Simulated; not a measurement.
# InSe (layers cut from the bulk crystal): band gap by G0W0 on PBE

Aim: the quasiparticle gap of InSe (layers cut from the bulk crystal), starting from PBE.

Method: PBE, then G0W0 on it, plane waves, PAW.

## 1. Starting point

The cell holds 8 atoms: 4 Se and 4 In. Its edges and angles: a = 4.047 Å, b = 4.047 Å, c = 55.900 Å, α = 90.0°, β = 90.0°, γ = 120.0°. It derives from InSe. Regions: layer 1, 4 atoms (2 Se and 2 In); layer 2, 4 atoms (2 Se and 2 In). Vacuum lies along c.

The start is a generated structure, not a measured one. In the band run's own cell and settings the largest force is 0.08 eV/Å. The default PAW set here is soft_2. Its files were made with PBE. The Coulomb interaction is cut off across the vacuum.

## 2. Relaxation

The structure is relaxed first.

This step: DFT, PBE-D3(BJ), plane waves, PAW.

input.yaml

```yaml
crystal:
  lattice:
    - [4.0473293151, 0.0, 0.0]
    - [-2.0236646575, 3.5050900044, 0.0]
    - [0.0, 0.0, 55.9]
  atoms:
    - { symbol: Se, position: [0.33333333, 0.66666666, 0.3717922884] }
    - { symbol: In, position: [0.66666667, 0.33333334, 0.3942716157] }
    - { symbol: In, position: [0.66666667, 0.33333334, 0.4442557998] }
    - { symbol: Se, position: [0.33333333, 0.66666666, 0.4667351272] }
    - { symbol: Se, position: [0.66666667, 0.33333334, 0.5332546737] }
    - { symbol: In, position: [0.0, 0.0, 0.5557380696] }
    - { symbol: In, position: [0.0, 0.0, 0.6057243157] }
    - { symbol: Se, position: [0.66666667, 0.33333334, 0.6282077116] }
  periodic: [true, true, false]
kpoints:
  mp_grid: { grid: [6, 6, 1] }
hamiltonian:
  xc: pbe
  dispersion: d3bj
scf:
  occupations: { method: fermi_dirac, width: 0.02 }
relax:
  f_tol: 0.01
  max_steps: 100
  cell: {}
```

The run is started by

```
$ dft run input.yaml --threads 3 --pin off --max-ram 92160MiB --backend cuda --events-out ev --progress --plain --runs-dir out --devices 1 --max-vram 13GiB
```

Numbers of over 12 decimals in the logs are rounded to 6 here.

The program printed:

```text
GPUs: using 1 of 1 available (devices: 1).
Engine: dft, x86_64-unknown-linux-gnu
Pseudopotentials: kind: paw
Pseudopotential: Se, paw, valence charge 16, recommended cutoff 420 eV (normal), Se.paw
Pseudopotential: In, paw, valence charge 13, recommended cutoff 420 eV (normal), In.paw
Functional definition: PBE
  parameter kappa = 0.804
  parameter beta = 0.066725
  exchange = pbe_x(kappa = kappa, mu = beta*pi^2/3)
  correlation = pbe_c(beta = beta)
device memory: the entry about to start is reckoned to put 5.7 GiB on a device that reports 53.3 GiB free (of which the cap on the GPU budget leaves the run 13.0 GiB)
GPU FFT provider: cuFFT
GPU libraries: cuBLAS 13.8.2, cuFFT 12.4.0, cuSOLVER 12.3.4
Crystal: 8 atoms, lattice volume = 793.012 Å³
Basis set: ecut = 420 eV, 15547 PW (Γ), exchange–correlation on 60×60×750 points (8 copies of the dense FFT grid, shifted against one another)
Bands: 70, of which v1, the nominal top of the filled ones, is band 58 counted from 1 (57 counted from 0)
Symmetry: 6 space group operations
Space group: P3m1 (ITA 156), of the structure as read, at distance tolerance 9.3e-5 Å
k-points: 7 of 36 (time reversal used)
Non-local potential: Se, projectors of the file, l = 0: 2, l = 1: 2, l = 2: 3, l = 3: 1
Non-local potential: In, projectors of the file, l = 0: 2, l = 1: 2, l = 2: 2, l = 3: 2
PAW form: soft (Blöchl's): semilocal exchange-correlation on the pseudo side does not see the compensation charge
PAW one-centre angular grid: Se, 590 points (default); XC on 64 Gauss nodes
PAW one-centre angular grid: In, 590 points (default); XC on 64 Gauss nodes
Initial density: superposition of atomic densities (neutral atoms: chi_scale 0, normalization atom), corrected by the library's trained network
Initial wavefunctions: pseudopotential atomic-orbital guess
GPU buffer pool allocated for 337500 grid points (all kernels)
GPU transforms: local potential and band sums: pruned to the plane-wave sphere, on 27×27×375
Functional: x = pbe(κ = 0.804, μ = 0.219515), c = pbe(β = 0.066725)
SCF iter   1: F=—  HF=-44273.806527 eV  |F-HF|=—  |Δ(HF+E_count)|=         —  Δρ=1.13e-3  dr2=4.27e-2  ethr=1.77e-3  ⟨swp⟩=11.1  Hψ=2474  notcnv=0  defer=5
preconditioner: auto → Resta (q_TF=auto, 1.980 Å⁻¹)  ε∞=1.7  [insulator: Δε(μ)=1.179 eV  Ē_g=13.857 eV  σ=0.020 eV  W_gap=1.00  n_scr=124 (ndim 8)  ℏωp=11.5 eV  f_vac=0.686  D(μ)=0.00/eV (n_scr^D=0)  ε∞_Penn≈1.7  vacuum switching on, ρ_ref=1.4e-2 e/Å³]
SCF iter   2: F=—  HF=-44273.813133 eV  |F-HF|=—  |Δ(HF+E_count)|=   6.61e-3  Δρ=9.91e-4  dr2=1.09e-1  ethr=3.68e-5  ⟨swp⟩=3.9  Hψ=1002  notcnv=0  defer=52
SCF iter   3: F=—  HF=-44273.802766 eV  |F-HF|=—  |Δ(HF+E_count)|=   1.04e-2  Δρ=3.74e-4  dr2=8.27e-3  ethr=3.68e-5  ⟨swp⟩=2.9  Hψ=547  notcnv=0  defer=52
SCF iter   4: F=—  HF=-44273.802448 eV  |F-HF|=—  |Δ(HF+E_count)|=   3.18e-4  Δρ=1.90e-4  dr2=4.78e-4  ethr=7.13e-6  ⟨swp⟩=2.9  Hψ=596  notcnv=0  defer=52
SCF iter   5: F=—  HF=-44273.802209 eV  |F-HF|=—  |Δ(HF+E_count)|=   2.39e-4  Δρ=8.31e-5  dr2=1.07e-4  ethr=4.12e-7  ⟨swp⟩=3.1  Hψ=781  notcnv=0  defer=52
SCF iter   6: F=—  HF=-44273.802249 eV  |F-HF|=—  |Δ(HF+E_count)|=   4.04e-5  Δρ=4.93e-5  dr2=2.44e-4  ethr=9.22e-8  ⟨swp⟩=2.7  Hψ=831  notcnv=0  defer=52
SCF iter   7: F=—  HF=-44273.802238 eV  |F-HF|=—  |Δ(HF+E_count)|=   1.05e-5  Δρ=1.71e-5  dr2=9.39e-6  ethr=9.22e-8  ⟨swp⟩=2.4  Hψ=536  notcnv=0  defer=52
SCF iter   8: F=—  HF=-44273.802673 eV  |F-HF|=—  |Δ(HF+E_count)|=   4.35e-4  Δρ=9.14e-6  dr2=7.61e-7  ethr=8.10e-9  ⟨swp⟩=2.6  Hψ=716  notcnv=0  defer=52
SCF iter   9: F=—  HF=-44273.802674 eV  |F-HF|=—  |Δ(HF+E_count)|=   8.99e-7  Δρ=3.58e-6  dr2=1.68e-7  ethr=6.56e-10  ⟨swp⟩=3.1  Hψ=808  notcnv=0  defer=52
SCF iter  10: F=-44273.802674 eV  HF=-44273.802674 eV  |F-HF|=1.07e-8  |Δ(HF+E_count)|=   2.64e-9  Δρ=1.44e-6  dr2=3.17e-8  ethr=8.62e-11  ⟨swp⟩=5.7  Hψ=1829  notcnv=0
SCF 1 converged in 10 iterations: F = -44273.802674 eV  dr2 = 3.17e-8
  greatest PAW one-centre occupation: 1.000 electrons in one spin orbital (limit 2), on the Se atom at site 4 (counted from 0), in its partial waves of l = 2
relax step   1: F+E_penalty+E_count = -44273.80267419 eV  Δ(F+E_penalty+E_count) = +0.000e0 eV  max|allowed force component| = 2.459e-1 eV/Å  Δτ_max = 0.0000 Å  P = +0.152 N/m  Ω = 793.012 Å³  fix = [c, alpha, beta]  reactions: c +0.000 N/m  (10 SCF iters, dr2 threshold 1.00e-7 eV, accepted)
[... from here on, the SCF cycles and remarks between the steps are left out ...]
relax step   2: F+E_penalty+E_count = -44273.81674509 eV  Δ(F+E_penalty+E_count) = -1.407e-2 eV  max|allowed force component| = 2.942e-1 eV/Å  Δτ_max = 0.1912 Å  P = -1.290 N/m  Ω = 782.603 Å³  energy of the carried Pulay correction = +5.796e-4 eV  fix = [c, alpha, beta]  reactions: c -0.000 N/m  (9 SCF iters, dr2 threshold 8.00e-7 eV, accepted)
relax step   3: F+E_penalty+E_count = -44273.86765619 eV  Δ(F+E_penalty+E_count) = -5.091e-2 eV  max|allowed force component| = 6.096e-2 eV/Å  Δτ_max = 0.1939 Å  P = -0.254 N/m  Ω = 784.770 Å³  energy of the carried Pulay correction = +4.579e-4 eV  fix = [c, alpha, beta]  reactions: c -0.000 N/m  (9 SCF iters, dr2 threshold 8.00e-7 eV, accepted)
relax step   4: F+E_penalty+E_count = -44273.87211272 eV  Δ(F+E_penalty+E_count) = -4.457e-3 eV  max|allowed force component| = 7.495e-2 eV/Å  Δτ_max = 0.1951 Å  P = +0.272 N/m  Ω = 785.153 Å³  energy of the carried Pulay correction = +4.364e-4 eV  fix = [c, alpha, beta]  reactions: c +0.000 N/m  (10 SCF iters, dr2 threshold 2.32e-7 eV, accepted)
relax step   5: F+E_penalty+E_count = -44273.87544546 eV  Δ(F+E_penalty+E_count) = -3.333e-3 eV  max|allowed force component| = 1.229e-2 eV/Å  Δτ_max = 0.0423 Å  P = -0.229 N/m  Ω = 791.494 Å³  energy of the carried Pulay correction = +8.369e-5 eV  fix = [c, alpha, beta]  reactions: c -0.000 N/m  (9 SCF iters, dr2 threshold 3.51e-7 eV, accepted)
relax step   6: F+E_penalty+E_count = -44273.87682287 eV  Δ(F+E_penalty+E_count) = -1.377e-3 eV  max|allowed force component| = 3.210e-3 eV/Å  Δτ_max = 0.0289 Å  P = -0.019 N/m  Ω = 788.150 Å³  energy of the carried Pulay correction = +2.691e-4 eV  fix = [c, alpha, beta]  reactions: c -0.000 N/m  (10 SCF iters, dr2 threshold 2.22e-8 eV, accepted)
relax step   7: F+E_penalty+E_count = -44273.87697653 eV  Δ(F+E_penalty+E_count) = -1.537e-4 eV  max|allowed force component| = 2.297e-3 eV/Å  Δτ_max = 0.0138 Å  P = +0.003 N/m  Ω = 787.510 Å³  energy of the carried Pulay correction = +3.047e-4 eV  fix = [c, alpha, beta]  reactions: c +0.000 N/m  (12 SCF iters, accepted)
relax step   8: F+E_penalty+E_count = -44273.87664710 eV  Δ(F+E_penalty+E_count) = +3.294e-4 eV  max|allowed force component| = 2.320e-3 eV/Å  Δτ_max = 0.0000 Å  P = +0.003 N/m  Ω = 787.510 Å³  fix = [c, alpha, beta]  reactions: c +0.000 N/m  stress off target by 2.77e-3 N/m on what of the cell is left free  SCF on the basis re-selected at this cell (its energy is not comparable with the rows above)  (8 SCF iters)
basis re-selected at this cell: Δ(F+E_penalty+E_count) = +3.294e-4 eV, ΔP = -0.000 N/m vs the last step (what re-selecting the basis moved, of the pressure what is left beyond the Pulay correction that the steps carried, after the strain that the cell walked since its last selection, with what the two solves' SCF thresholds leave and, on support functions, any second-order correction that the steps lacked; it is no measure of the basis error at this ecutwfc). The dense FFT grid was sized anew with the basis: this SCF ran on 27×27×375 points, the steps before it on 30×30×375, so part of this shift can come from that change (see relax.cell in the input reference). [rest of the remark cut]
SCF converged after 8 iterations
Free energy (F): -44273.876647 eV
Harris-Foulkes:  -44273.876647 eV  (|F-HF|=5.82e-11)
Internal energy: -44273.876647 eV  (E = F + TS)
E sigma→0 (E₀):  -44273.876647 eV
Fermi energy:    -5.117679 eV
--- Per-component energies (eV) ---
  E_band       = -3271.832108
  E_kinetic    = 1444.192974
  E_local      = -752139.387873  (includes V_loc(G=0)·N_el)
  E_nonlocal   = -914.110592
  E_hartree    = 374732.122730
  E_xc         = -1276.810352
  E_vxc        = -788.111490  (∫ρ·V_xc dr)
  E_paw        = -24265.530738  (= ΣΔE_a)
  E_vpaw       = -338.658152  (= ΣTr[D̂ρ^β])
  E_aug_tail   = -0.002304  (compensation charges beyond the density's cutoff)
  E_ewald      = 358147.724911
  E_disp       = -2.075404  (pairwise vdW)
  E_smearing   = -0.000000  (= −TS)
  E_closure    = 0.000000  (closes the sum)
  Σ components = -44273.876647   (vs F -44273.876647, Δ=0.00e0)
--- Forces (eV/Å), atoms counted from 1 ---
  atom   1  Se     0.00000000    -0.00000000     0.00004984
  atom   2  In     0.00000000     0.00000000     0.00216939
  atom   3  In     0.00000000     0.00000000    -0.00202184
  atom   4  Se     0.00000000    -0.00000000    -0.00118587
  atom   5  Se     0.00000000    -0.00000000     0.00135849
  atom   6  In     0.00000000     0.00000000     0.00196058
  atom   7  In     0.00000000     0.00000000    -0.00231982
  atom   8  Se    -0.00000000    -0.00000000    -0.00001081
  max |Σ_I F_I| component: 4.74e-8 eV/Å
--- 2D stress c σ (N/m, compression-positive) ---
        0.002771      -0.000000      -0.000000
       -0.000000       0.002771       0.000000
       -0.000000       0.000000       0.000000
  P = ½ c Tr σ = 0.0028 N/m
--- Band table (eV; the first three rows and the last of 7) ---
  k-point 0: bands = [... 54 lower, -6.4079, -6.3560, -6.3560, -5.6916, -4.5949, -3.8822, -3.1678, -3.0948, ... 8 higher]
  k-point 1: bands = [... 54 lower, -6.6898, -6.6010, -6.1434, -5.6779, -3.5630, -3.3198, -2.5210, -2.4395, ... 8 higher]
  k-point 2: bands = [... 54 lower, -7.1650, -7.0431, -6.4198, -6.2626, -3.6529, -3.5204, -3.3305, -3.1618, ... 8 higher]
  k-point 6: bands = [... 54 lower, -7.3823, -7.2604, -7.0697, -6.9050, -3.4911, -3.4042, -2.9003, -2.8606, ... 8 higher]
  ° read free of the cell's end (the report's vacuum.weakly_bound_levels)
--- Relaxed structure (7 steps of the walk, 7 accepted, 1 SCFs on fresh bases) ---
  F+E_penalty+E_count = -44273.87664710 eV   max|allowed force component| = 2.320e-3 eV/Å   (the final SCF, on the basis selected at the relaxed cell)
  cell:  # Å, volume = 787.5102 Å³
    - [4.033266, -2.8767159483504613e-11, 0]
    - [-2.016633, 3.492911, 0]
    - [0, 0, 55.9]
  atoms:
    - { symbol: Se, position: [0.333333, 0.666667, 0.377502] }
    - { symbol: In, position: [0.666667, 0.333333, 0.400594] }
    - { symbol: In, position: [0.666667, 0.333333, 0.450590] }
    - { symbol: Se, position: [0.333333, 0.666667, 0.473613] }
    - { symbol: Se, position: [0.666667, 0.333333, 0.526405] }
    - { symbol: In, position: [1.0166708059331618e-17, -9.251858607554758e-18, 0.549398] }
    - { symbol: In, position: [1.0183467096212638e-17, -9.251858607554655e-18, 0.599392] }
    - { symbol: Se, position: [0.666667, 0.333333, 0.622486] }
```

The job ended after 28 s (1 × NVIDIA H100 80GB HBM3 (shared by 6 runs) with 3 threads of AMD EPYC 7R13 (Zen 3), shared host; peak memory 1.2 GiB; 27 s of CPU time).

The steps of the relaxation:

```csv
step,energy less that of the first step (eV),largest force component (eV/Å),volume (Å³)
1,0.0000,0.2459,793.01
2,-0.0141,0.2942,782.60
3,-0.0650,0.0610,784.77
4,-0.0694,0.0750,785.15
5,-0.0728,0.0123,791.49
6,-0.0741,0.0032,788.15
7,-0.0743,0.0023,787.51
8*,-0.0740,0.0023,787.51
```

Relaxation steps marked * repeat the geometry before them on a plane-wave basis chosen anew for their cell, so energy and pressure can jump there.

Forces are held to the 6 operations that the run works with; a distortion that breaks them can't arise in this run.

```csv
cell as run,before,after,change
a (Å),4.047,4.033,-0.3 %
b (Å),4.047,4.033,-0.3 %
```

The atoms that moved most (Å, along periodic axes as changes of fractional coordinates times the final cell, across vacuum about the mean position):

```csv
atom,dx,dy,dz,length
Se4,0.000,0.000,0.384,0.384
Se5,0.000,0.000,-0.383,0.383
In6,0.000,0.000,-0.354,0.354
In3,0.000,0.000,0.354,0.354
In7,0.000,0.000,-0.354,0.354
In2,0.000,0.000,0.353,0.353
Se8,0.000,0.000,-0.320,0.320
Se1,0.000,0.000,0.319,0.319
```

The program's warnings for this run: band table not solved further.

## 3. Bands along the symmetry lines

Levels along a band path and on the mesh show where this functional puts the band edges.

This step: DFT, PBE, plane waves, PAW.

The cell differs from the one that the last finished run ended in (c 55.900 → 50.600 Å).

input.yaml

```yaml
crystal:
  lattice:
    - [4.0332661517, 0.0, 0.0]
    - [-2.0166330758, 3.4929109476, 0.0]
    - [0.0, 0.0, 50.6]
  atoms:
    - { symbol: Se, position: [0.3333333333, 0.6666666667, 0.3646777383] }
    - { symbol: In, position: [0.6666666667, 0.3333333333, 0.3901887342] }
    - { symbol: In, position: [0.6666666667, 0.3333333333, 0.4454208876] }
    - { symbol: Se, position: [0.3333333333, 0.6666666667, 0.4708554273] }
    - { symbol: Se, position: [0.6666666667, 0.3333333333, 0.5291778991] }
    - { symbol: In, position: [0.0, 0.0, 0.5545785117] }
    - { symbol: In, position: [0.0, 0.0, 0.6098095269] }
    - { symbol: Se, position: [0.6666666667, 0.3333333333, 0.6353222617] }
  periodic: [true, true, false]
kpoints:
  mp_grid: { grid: [6, 6, 1] }
  band_path:
    path:
      - [0, 0, 0]
      - [0.5, 0, 0]
      - [0.3333333333333, 0.3333333333333, 0]
      - [0, 0, 0]
    npoints: 10
hamiltonian:
  xc: pbe
scf:
  occupations: { method: fermi_dirac, width: 0.02 }
  n_extra_bands: 6
output:
  eigenvalues: true
  forces: true
  stress: true
  write_density: true
  write_potential: true
  elf: true
  volumetric_format: npy
```

The program printed:

```text
[...]
GPUs: using 1 of 1 available (devices: 1).
[...]
GPU FFT provider: cuFFT
GPU libraries: cuBLAS 13.8.2, cuFFT 12.4.0, cuSOLVER 12.3.4
Crystal: 8 atoms, lattice volume = 712.845 Å³
Basis set: ecut = 420 eV, 13993 PW (Γ), exchange–correlation on 54×54×720 points (8 copies of the dense FFT grid, shifted against one another)
Bands: 64, of which v1, the nominal top of the filled ones, is band 58 counted from 1 (57 counted from 0)
Symmetry: 6 space group operations
[...]
k-points: 7 of 36 (time reversal used)
[...]
GPU buffer pool allocated for 262440 grid points (all kernels)
[...]
SCF iter   1: F=—  HF=-44271.810454 eV  |F-HF|=—  |Δ(HF+E_count)|=         —  Δρ=1.18e-3  dr2=7.25e-2  ethr=1.77e-3  ⟨swp⟩=10.0  Hψ=2248  notcnv=0
[...]
SCF iter  10: F=-44271.801271 eV  HF=-44271.801271 eV  |F-HF|=6.69e-8  |Δ(HF+E_count)|=   1.56e-8  Δρ=2.57e-6  dr2=8.63e-8  ethr=8.62e-11  ⟨swp⟩=20.3  Hψ=4509  notcnv=0
SCF 1 converged in 10 iterations: F = -44271.801271 eV  dr2 = 8.63e-8
[...]
NSCF: frozen V_eff on 31 k-points
SCF converged after 10 iterations
Free energy (F): -44271.801271 eV
[...]
Internal energy: -44271.801271 eV  (E = F + TS)
E sigma→0 (E₀):  -44271.801271 eV
Fermi energy:    -5.117683 eV
[...]
--- Forces (eV/Å), atoms counted from 1 ---
  atom   1  Se     0.00000000    -0.00000000    -0.07637330
  atom   2  In    -0.00000000     0.00000000    -0.06627218
  atom   3  In    -0.00000000     0.00000000    -0.00400183
  atom   4  Se     0.00000000    -0.00000000    -0.02337283
  atom   5  Se     0.00000000    -0.00000000     0.01975420
  atom   6  In    -0.00000000     0.00000000     0.00766969
  atom   7  In    -0.00000000     0.00000000     0.06609643
  atom   8  Se     0.00000000     0.00000000     0.07649525
  max |Σ_I F_I| component: 4.57e-6 eV/Å
--- 2D stress c σ (N/m, compression-positive) ---
        2.537037      -0.000000       0.000000
       -0.000000       2.537037       0.000000
        0.000000       0.000000       0.000000
  P = ½ c Tr σ = 2.5370 N/m
--- Band table (eV; the first three rows and the last of 7) ---
  k-point 0: bands = [... 54 lower, -6.4078, -6.3560, -6.3560, -5.6916, -4.5949, -3.8822, -3.1677, -3.0948, ... 2 higher]
  k-point 1: bands = [... 54 lower, -6.6898, -6.6010, -6.1434, -5.6779, -3.5630, -3.3198, -2.5210, -2.4395, ... 2 higher]
  k-point 2: bands = [... 54 lower, -7.1650, -7.0431, -6.4198, -6.2627, -3.6529, -3.5204, -3.3305, -3.1618, ... 2 higher]
  k-point 6: bands = [... 54 lower, -7.3822, -7.2604, -7.0697, -6.9051, -3.4912, -3.4041, -2.9004, -2.8606, ... 2 higher]
```

Run time: 7.1 s. Hardware: 1 × NVIDIA H100 80GB HBM3 (shared by 6 runs) with 3 threads; peak memory 1.3 GiB; 9.1 s of CPU time.

Numbers from this step:

| Quantity | Value |
| --- | --- |
| filled bands | 58 |
| gap | 1.031 eV |
| valence top at | k = (0.067, 0.067, 0.000) |
| conduction bottom at | Γ |
| least direct gap | 1.097 eV |
| cell height | 50.60 Å |
| thickness between outer atoms | 13.69 Å |
| ionisation potential (top face) | 5.627 eV |
| electron affinity (top face) | 4.597 eV |

Over mesh and path the gap is 1.031 eV, from k = (0.067, 0.067, 0.000) to k = Γ. The least direct gap found is 1.097 eV, at k = Γ. On the 6×6×1 mesh alone the same run gives 1.083 eV, so that mesh misses an edge of PBE: 1.083 − 1.031 = +0.052 eV.

The electronic bands at the labelled points (eV, zero at the top of the highest nominally filled band):

```csv
point,band 55,band 56,band 57,band 58,band 59,band 60,band 61,band 62
Γ,-0.78,-0.73,-0.73,-0.07,1.03,1.74,2.46,2.53
halfway,-1.31,-1.20,-0.54,-0.29,2.25,2.40,2.52,2.76
M,-1.75,-1.62,-1.31,-1.19,1.70,1.78,2.10,2.24
halfway,-1.84,-1.65,-1.26,-1.21,2.18,2.30,2.42,2.60
K,-1.76,-1.63,-1.44,-1.28,2.13,2.22,2.73,2.76
halfway,-1.70,-1.62,-0.53,-0.40,2.57,2.71,2.94,3.01
Γ,-0.78,-0.73,-0.73,-0.07,1.03,1.74,2.46,2.53
```

ELF in the ca plane at fractional y = 0.333, with atoms of In and Se within 0.2 Å of it. It is the smooth field of the valence electrons, not physical close to the nuclei.

Ten even steps from '0' (0.00) to '9' (0.85), each cell a mean:
```
00000000000000001234542222355422224442004788
00000000000000000011222223356332222210027998
00000000000000000001122001345310012110059984
00000000000000000000122000245310012110069962
00000000000000000001122101345320022110049985
00000000000000000012222223356332222221027998
00000000000000001235553222345322234543103688
00000000000000013567776422222222357776200244
00000000000000024678877531000012467887410001
00000000000000024678877531000012467887400011
00000000000000012467775322222222356775201355
```
Columns run along c (16.0 Å, from fractional 0.22 to 0.54 of the cell), rows up along a (4.0 Å). Atoms in or near the plane, at fractional coordinates: In at (0.39, 0.67), In at (0.45, 0.67), Se at (0.53, 0.67).

Valence density in the ca plane at fractional y = 0.333, with atoms of In and Se within 0.2 Å of it. It is the smooth field of the valence electrons, not physical close to the nuclei.

Ten steps, logarithmic in the rise over the least value, from '0' (0 e/Å³) to '9' (35 e/Å³), each cell a mean:
```
00000000000000000000001111000011111000000011
00000000000000000000012343111124421000000134
00000000000000000000014665311246642000001268
00000000000000000000014776311257752000001379
00000000000000000000013565211246642000001257
00000000000000000000012332100123321000000123
00000000000000000000011111000001111000000011
00000000000000000000111000000000011100000000
00000000000000000001111000000000001110000000
00000000000000000000111000000000001110000000
00000000000000000000111000000000011100000000
```
Columns run along c (16.0 Å, from fractional 0.22 to 0.54 of the cell), rows up along a (4.0 Å). Atoms in or near the plane, at fractional coordinates: In at (0.39, 0.67), In at (0.45, 0.67), Se at (0.53, 0.67).

(Continued in part 2 of 2.)

[Paths, hosts, dates, memory and timing lines, banners, echoed tables and standing remarks are left out of the program output.]

[Logs are printed without paths, hosts, clocks, repeated set-up lines and the standing remarks that a program may print on its own settings, such as how far it seeks lower states.]

[Runs of the session that timed out or met a known fault of the program may be left out.]

[Cells called generated may have been cut or substituted from an entry of the Crystallography Open Database or the Materials Project.]

[Hosts, paths, dates, database ids (printed as entryN), source tags and the programs' standing remarks are cut or masked in the printed files.]
